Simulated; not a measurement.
# How well the gap of SnS2 (I-42d) can be computed, part 3 of 3

The study climbs from cheap functionals to G0W0 on SnS2 (I-42d) and then asks what each convergence step is worth.

Density functionals, hybrids, G0W0, plane waves, PAW. Known limits of the many-body steps: not at the basis limit; no spin-orbit coupling.

So far. Step 10 (G0W0@HSE06, 4×4×4 mesh, 476 empty bands, screening to …): Against the run with 4×4×4 mesh, 476 empty bands, screening to 114 eV, PAW set soft_1 files on LDA, the gap moves by +0.67 eV, while the start moved by +1.25 eV. Step 11 (G0W0@LDA, 4×4×4 mesh, 476 empty bands, screening to 114 …): Against the run with 4×4×4 mesh, 476 empty bands, screening to 114 eV, PAW set soft_1 files, the gap moves by +0.05 eV.

In doubt: masses and optical values from hybrid runs of this build are listed as unsure (steps 10, 13), which bears on the screening that GW takes from such a start.

## Step 12: G0W0@LDA, 4×4×4 mesh, 476 empty bands, screening to 114 eV, hard PAW files

Other atomic data (hard PAW) test the pseudisation: the cutoff goes from 420 to 640 eV and the valence electrons from 52 to 68, which opens shells that were frozen.

This step: G0W0 on LDA, plane waves, PAW.

input.yaml

```yaml
crystal:
  lattice:
    - [-2.9632485248, 2.9632485248, 4.9111193577]
    - [2.9632485248, -2.9632485248, 4.9111193577]
    - [2.9632485248, 2.9632485248, -4.9111193577]
  atoms:
    - { symbol: Sn, position: [0.75, 0.25, 0.5] }
    - { symbol: Sn, position: [0.0, 0.0, 0.0] }
    - { symbol: S, position: [0.875, 0.880262, 0.505262] }
    - { symbol: S, position: [0.119738, 0.625, 0.994738] }
    - { symbol: S, position: [0.375, 0.369738, 0.494738] }
    - { symbol: S, position: [0.630262, 0.125, 0.005262] }
kpoints:
  mp_grid: { grid: [4, 4, 4] }
hamiltonian:
  xc: lda
  pseudopotentials: { kind: paw, source: dft }
scf:
  occupations: { method: fixed }
gw:
  n_empty_bands: 476
  ecut_chi: 114
  qp_bands: [v2, c2]
  qp_kpoints: band_edges
  screening: { model: contour_deformation }
```

Launch:

```bash
> dft run input.yaml --threads 2 --pin off --max-ram 73728MiB --backend cuda --events-out ev --progress --plain --runs-dir out --devices 1 --max-vram 13GiB
```

Numbers of over 12 decimals in the logs are rounded to 6 here.

Output:

```text
GPUs: using 1 of 1 available (devices: 1).
[...]
GPU FFT provider: cuFFT
GPU libraries: cuBLAS 13.8.2, cuFFT 12.4.0, cuSOLVER 12.3.4
Crystal: 6 atoms, lattice volume = 172.495 Å³
Basis set: ecut = 640 eV, 6341 PW (Γ)
Bands: 41, of which v1, the nominal top of the filled ones, is band 34 counted from 1 (33 counted from 0)
Symmetry: 8 space group operations
[...]
k-points: 13 of 64 (time reversal used)
[...]
1    36      7.1303   -10.2422    -3.9658   -14.9782  0.7566     7.9130     7.9004  root
[...]
12    33      3.8389   -17.8338     2.5855   -14.5810  0.7175     3.1591     3.1717  root
    12    34      3.8389   -17.8338     2.5855   -14.5810  0.7175     3.1591     3.1717  root
    12    35      6.7349   -10.4416    -3.8739   -15.1044  0.7629     7.5355     7.5237  root
    12    36      6.7349   -10.4416    -3.8739   -15.1044  0.7629     7.5355     7.5237  root
[key lines of the parts left out:]
SCF converged after 9 iterations
Free energy (F): -22640.452258 eV
Fermi energy:    4.213777 eV
```

Wall time 83 s (1 × NVIDIA H100 80GB HBM3 (shared by 6 runs) with 2 threads of AMD EPYC 7R13 (Zen 3), shared host); peak memory 2.5 GiB; 1.9 min of CPU time.

Numbers from this step:

```
bands summed                                 : 510
RPA ε∞ on this mesh (eigenvalues)            : 5.367, 5.367, 5.847
plane waves in the screening matrix          : 485
G0W0 gap on the mesh                         : 2.941 eV
k of the valence top                         : 0, 0, 0
k of the conduction bottom                   : 0, 0, 0
starting gap on the mesh                     : 1.714 eV
least direct G0W0 gap on the computed points : 2.941 eV
```

Against the run with 4×4×4 mesh, 476 empty bands, screening to 114 eV, PAW set soft_1 files, the gap moves by −0.006 eV.

## Step 13: G0W0@PBE0, 4×4×4 mesh, 476 empty bands, screening to 114 eV, PAW set soft_1 files

This step: G0W0 on PBE0, plane waves, PAW; PAW set soft_1.

Edit input.yaml of step 12 so:

```diff
@@ -15,4 +15,4 @@
 hamiltonian:
-  xc: lda
-  pseudopotentials: { kind: paw, source: dft }
+  xc: pbe0
+  pseudopotentials: { kind: paw, paw: { folder: soft_1 } }
 scf:
```

Output:

```text
GPUs: using 1 of 1 available (devices: 1).
[...]
GPU FFT provider: cuFFT
GPU libraries: cuBLAS 13.8.2, cuFFT 12.4.0, cuSOLVER 12.3.4
Crystal: 6 atoms, lattice volume = 172.495 Å³
Basis set: ecut = 420 eV, 3365 PW (Γ)
Bands: 32, of which v1, the nominal top of the filled ones, is band 26 counted from 1 (25 counted from 0)
Symmetry: 8 space group operations
[...]
k-points: 13 of 64 (time reversal used)
[...]
1    27      7.1097   -10.8287    -3.5031   -14.4832  0.8096     7.2613     7.2610  root
     1    28      7.6320    -9.6179    -3.5986   -13.3618  0.8131     7.7775     7.7773  root
[...]
12    25      2.2351   -17.9746     2.1648   -15.6512  0.7802     2.0761     2.0764  root
    12    26      2.2351   -17.9746     2.1648   -15.6512  0.7802     2.0761     2.0764  root
    12    27      7.2283    -9.9719    -3.5528   -13.6883  0.8162     7.3922     7.3919  root
    12    28      7.2283    -9.9719    -3.5528   -13.6883  0.8162     7.3922     7.3919  root
[key lines of the parts left out:]
Free energy (F): -15668.473076 eV
Fermi energy:    2.710335 eV
```

Run time: 95 s. Hardware: 1 × NVIDIA H100 80GB HBM3 (shared by 6 runs) with 2 threads; peak memory 2.2 GiB; 1.9 min of CPU time.

This step gave:

| Quantity | Value |
| --- | --- |
| bands summed | 502 |
| RPA ε∞ on this mesh (eigenvalues) | 3.769, 3.769, 3.882 |
| plane waves in the screening matrix | 485 |
| G0W0 gap on the mesh | 3.826 eV |
| k of the valence top | 0, 0, 0 |
| k of the conduction bottom | 0, 0, 0 |
| starting gap on the mesh | 3.651 eV |
| least direct G0W0 gap on the computed points | 3.826 eV |

Against the run with 4×4×4 mesh, 476 empty bands, screening to 114 eV, PAW set soft_1 files on HSE06, the gap moves by +0.21 eV, while the start moved by +0.68 eV.

## Step 14: The ladder

Times are wall times on 1 × NVIDIA H100 80GB HBM3 (shared by 6 runs) with 2 threads of AMD EPYC 7R13 (Zen 3), shared host, good to a factor of about two. G0W0 rows are gaps on the mesh, lowered by the amount that the mesh misses the start's edges, a rough step that assumes the same correction there.

```tsv
level	gap (eV)	least direct gap (eV)	time
LDA	1.71	1.71	12 s
LDA+SOC	1.71	1.71	8 s
HSE06	2.97	2.97	41 s
PBE0	3.65	3.65	23 s
G0W0@LDA (168 empty bands)	2.90	-	20 s
G0W0@LDA (476 empty bands)	2.95	-	50 s
G0W0@LDA (1025 empty bands)	2.95	-	3.4 min
G0W0@HSE06 (476 empty bands)	3.61	-	79 s
G0W0@LDA (476 empty bands, plasmon pole)	2.99	-	60 s
G0W0@LDA (476 empty bands, hard PAW)	2.94	-	83 s
G0W0@PBE0 (476 empty bands)	3.83	-	95 s
```

## Step 15: Adding up the best estimate

```tsv
term	eV	running total (eV)
G0W0 on the mesh, top rung	2.954	2.954
to the limit, by a line in one over the bands through the two top rungs	+0.007	2.960
spin-orbit change, from LDA	−0.001	2.959
```

Changes that are not added in, each against a run with equal bands and cutoff:

```tsv
change	eV
start HSE06	+0.67
plasmon pole in place of full frequency	+0.05
hard PAW files	−0.01
start PBE0	+0.88
```

## Step 16: What came out

| Quantity | Value |
| --- | --- |
| LDA gap | 1.71 eV, direct |
| HSE06 | 2.97 eV |
| PBE0 | 3.65 eV |
| G0W0, top rung on the mesh | 2.95 eV |
| best estimate, G0W0@LDA with spin-orbit change | 2.96 eV |
| GW settings of the top rung | 4×4×4 mesh, 1025 empty bands, screening to 190 eV, PAW set soft_1 files |
| known limits | one-shot GW, static lattice; one k mesh, untested |

The best estimate for G0W0@LDA is 2.96 eV, direct on the mesh, against 1.71 eV at the start (both with spin-orbit coupling). The pair of rungs below gives a limit +0.02 eV away. Of the changes left open the largest, +0.88 eV, comes from starting at PBE0. Among the functionals HSE06 comes nearest: +0.01 eV from the estimate. That ranking leans on the start chosen for G0W0. The RPA ε∞ on the GW mesh averages 5.5 against 5.8 from perturbation theory, which takes a denser mesh of its own and holds the xc response as well. All runs took 13 min, 79 % of it in G0W0.

[Paths, hosts, dates, memory and timing lines, banners, echoed tables and standing remarks are left out of the program output.]

[Logs are printed without paths, hosts, clocks, repeated set-up lines and the standing remarks that a program may print on its own settings, such as how far it seeks lower states.]

[Runs of the session that timed out or met a known fault of the program may be left out.]

[Cells called generated may have been cut or substituted from an entry of the Crystallography Open Database or the Materials Project.]

[Hosts, paths, dates, database ids (printed as entryN), source tags and the programs' standing remarks are cut or masked in the printed files.]
